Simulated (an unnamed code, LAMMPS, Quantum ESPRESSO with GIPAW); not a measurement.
# NMR parameters of a model of borophosphate glass, P8B4Na6O29, part 2 of 2

LAMMPS, the unnamed code and Quantum ESPRESSO with GIPAW; PBE.

So far. Step 3 (Field gradients): The largest coupling is 9.8 MHz, on O42 (bridging P-O-P).

## 6. Sites, surroundings and shifts (continued)

Gathered by surroundings (P_Q = |C_Q| (1 + η²/3)^½):

```csv
nucleus,surroundings,atoms,scale,mean (ppm),range (ppm),mean P_Q (MHz)
31P,Q2,2,δ_iso,-13.1,-16.4 to -9.8,-
31P,Q3,6,δ_iso,-24.5,-29.7 to -18.8,-
11B,B[4],4,δ_iso,-3.4,-5.6 to -1.4,0.61
23Na,Na[6],1,δ_iso,1.5,-,1.13
23Na,Na[5],4,δ_iso,-2.1,-11.4 to 5.0,3.21
23Na,Na[4],1,δ_iso,-8.0,-,2.47
17O,bridging P-O-P,4,δ_iso,115.6,98.5 to 125.0,9.06
17O,bridging B-O-P,14,δ_iso,88.7,79.5 to 102.7,8.37
17O,non-bridging P-O,10,δ_iso,85.8,75.2 to 100.9,5.48
17O,bridging B-O-B,1,δ_iso,58.2,-,7.86
```

Simulated spectrum: 31P MAS at 10 kHz, 14.1 T (243.2 MHz), lines broadened by 6 ppm; rigid lattice, with dipolar and J couplings left out.

```csv
δ (ppm),intensity
150,0.00
139,0.00
128,0.00
117,0.00
107,0.01
96,0.01
85,0.00
75,0.05
64,0.07
57,0.10
53,0.06
42,0.01
32,0.26
21,0.51
16,0.66
10,0.28
-1,0.02
-11,0.21
-19,0.82
-22,0.74
-26,1.00
-33,0.28
-43,0.02
-54,0.12
-65,0.29
-68,0.34
-76,0.03
-86,0.02
-97,0.09
-108,0.21
-119,0.01
-129,0.01
-140,0.02
-151,0.03
-161,0.00
-172,0.01
-183,0.00
-194,0.00
-204,0.00
-215,0.00
-225,0.00
```

Well-separated maxima, weaker and overlapping ones left out (ppm: height): 57: 0.10, 16: 0.66, -19: 0.82, -26: 1.00, -68: 0.34, -108: 0.21. Spinning sidebands lie 41 ppm apart.

Simulated spectrum: 11B fast MAS, 9.4 T (128.4 MHz), central transition to second order, lines broadened by 1.2 ppm; rigid lattice, with dipolar and J couplings and satellite transitions left out.

(δ (ppm), intensity): (3.58, 0.00), (3.15, 0.00), (2.72, 0.00), (2.29, 0.00), (1.86, 0.01), (1.43, 0.01), (1.00, 0.01), (0.57, 0.01), (0.14, 0.02), (-0.29, 0.03), (-0.72, 0.05), (-1.15, 0.13), (-1.58, 0.27), (-2.01, 0.47), (-2.44, 0.69), (-2.87, 0.92), (-3.15, 1.00), (-3.30, 0.98), (-3.73, 0.76), (-4.16, 0.57), (-4.59, 0.53), (-5.01, 0.59), (-5.44, 0.75), (-5.73, 0.82), (-5.87, 0.80), (-6.30, 0.52), (-6.73, 0.21), (-7.16, 0.07), (-7.59, 0.03), (-8.02, 0.02), (-8.45, 0.01), (-8.88, 0.01), (-9.31, 0.01), (-9.74, 0.01), (-10.17, 0.00), (-10.60, 0.00), (-11.03, 0.00), (-11.42, 0.00)

Well-separated maxima, weaker and overlapping ones left out (ppm: height): -3.15: 1.00, -5.73: 0.82.

Simulated spectrum: 23Na fast MAS, 18.8 T (211.9 MHz), central transition to second order, lines broadened by 5 ppm; rigid lattice, with dipolar and J couplings and satellite transitions left out.

δ (ppm), intensity and a bar:
```
     26.0       0.00 
     23.9       0.00 
     21.8       0.00 
     19.7       0.00 
     17.6       0.01 
     15.5       0.01 
     13.4       0.01 
     11.3       0.02 
      9.2       0.03 #
      7.1       0.08 ##
      5.0       0.26 ########
      2.9       0.60 ##################
      0.9       0.80 ########################
      0.8       0.80 ########################
     -1.3       0.55 ################
     -3.4       0.30 #########
     -5.5       0.30 #########
     -7.6       0.47 ##############
     -9.7       0.76 #######################
    -11.8       0.99 ##############################
    -12.4       1.00 ##############################
    -13.9       0.88 ##########################
    -16.0       0.52 ################
    -18.1       0.24 #######
    -20.2       0.11 ###
    -22.3       0.07 ##
    -24.4       0.05 #
    -26.5       0.02 #
    -28.6       0.01 
    -30.7       0.01 
    -32.8       0.01 
    -34.9       0.00 
    -37.0       0.00 
    -39.1       0.00 
    -41.2       0.00 
    -43.3       0.00 
    -45.4       0.00 
    -47.4       0.00
```

Well-separated maxima, weaker and overlapping ones left out (ppm: height): 0.9: 0.80, -12.4: 1.00.

## 7. Beside measured glasses

The compositions differ from the model's, so these are comparisons of like units and no test of the model as a whole.

```csv
nucleus,unit,quantity,"model, mean",atoms,measured,in,source
11B,B[4],δ_iso,-3.4 ppm,4,-3 ppm,xB2O3-(100-x)NaPO3,"“Solid State NMR: A Powerful Tool for the Characterization of Borophosphate Glasses” (2020; pmc:7024174), quoting earlier work"
```

## 8. What came out

```json
{"non-bridging anions per network cation": "0.83", "share of four-coordinate boron": "4 of 4", "31P in Q2": "2 atoms, mean δ_iso -13.1 ppm", "31P in Q3": "6 atoms, mean δ_iso -24.5 ppm", "11B, B with 4 neighbours": "4 atoms, mean δ_iso -3.4 ppm, mean P_Q 0.61 MHz", "23Na, Na with 6 neighbours": "1 atom, mean δ_iso 1.5 ppm, mean P_Q 1.13 MHz", "23Na, Na with 5 neighbours": "4 atoms, mean δ_iso -2.1 ppm, mean P_Q 3.21 MHz", "23Na, Na with 4 neighbours": "1 atom, mean δ_iso -8.0 ppm, mean P_Q 2.47 MHz", "17O, bridging P-O-P": "4 atoms, mean δ_iso 115.6 ppm, mean P_Q 9.06 MHz", "17O, bridging B-O-P": "14 atoms, mean δ_iso 88.7 ppm, mean P_Q 8.37 MHz", "17O, non-bridging P-O": "10 atoms, mean δ_iso 85.8 ppm, mean P_Q 5.48 MHz", "17O, bridging B-O-B": "1 atom, mean δ_iso 58.2 ppm, mean P_Q 7.86 MHz"}
```

**Reading.** The 47 atoms fall into 10 classes of surroundings; 31P covers δ_iso -29.7 to -9.8 ppm over Q2 and Q3. The mean 31P shift falls with the number of bridging anions, by 11 ppm per bridge from Q2 to Q3, the order on which Qn assignments rest, though the sites also differ in their next neighbours, which move the shift too. The 23Na classes overlap, and bond length explains only part of their spread (correlation with the shift -0.48 over 6 atoms). Non-bridging oxygens have smaller couplings than bridging ones (mean P_Q 5.5 against 8.5 MHz), as their bonds to the modifiers are more ionic. Over the 14 sites of class bridging B-O-P, δ_iso falls with the mean bridging angle, by 0.70 ppm for each degree (correlation -0.81). The cell shrank by 3.8 % in volume. The model's mean 11B shift in B[4] lies 0.4 ppm from the measured value. A cell this small, quenched at 10 K/ps, samples local units but gives no reliable shares of them. Strain and the lack of motion tend to raise the couplings of tetrahedral and modifier sites above measured ones. In tests on four oxide crystals this set-up gave field gradients 4 to 9 % above those of a second PAW code at oxygen, and 6 % below at Al in corundum. The response used a single k-point, (¼, ¼, ¼). In tests on three oxide cells of about 25 atoms that left errors of 1 to 3.5 ppm on Si and Al, under 1 ppm on B, Li and H and 5 to 12 ppm on O (r.m.s., against a shifted 2×2×2 mesh); other nuclei were not tested. Spans missed by up to 10 ppm on Si and Al and by tens of ppm on O, so none are given for anions.

Wall times in the study that this comes from, which may hold more runs than are used here (Na6B4P8O29, 47 atoms), on shared hosts:

| program | run | level | k-mesh | cutoff | hardware | wall time |
| --- | --- | --- | --- | --- | --- | --- |
| unnamed code | cell relaxation | PBE | 2×2×2 | 420 eV | 4 threads of Arm Neoverse V1 | 8.1 min |
| unnamed code | SCF and fields at the nuclei | PBE | 2×2×2 | 420 eV | 4 threads of Arm Neoverse V1 | 37 s |

Each time is that of one step. Some steps read the files of earlier runs, which need not all be listed here.

[Logs are printed without paths, hosts, clocks, repeated set-up lines and the standing remarks that a program may print on its own settings, such as how far it seeks lower states.]

[Hosts, paths, dates, database ids (printed as entryN), source tags and the programs' standing remarks are cut or masked in the printed files.]

[Where a shifted k mesh is named, it is that of the shielding runs; field gradients and relaxations by the unnamed code can have run on the unshifted mesh.]

[This study's Quantum ESPRESSO runs used a patched development version (8.0dev).]
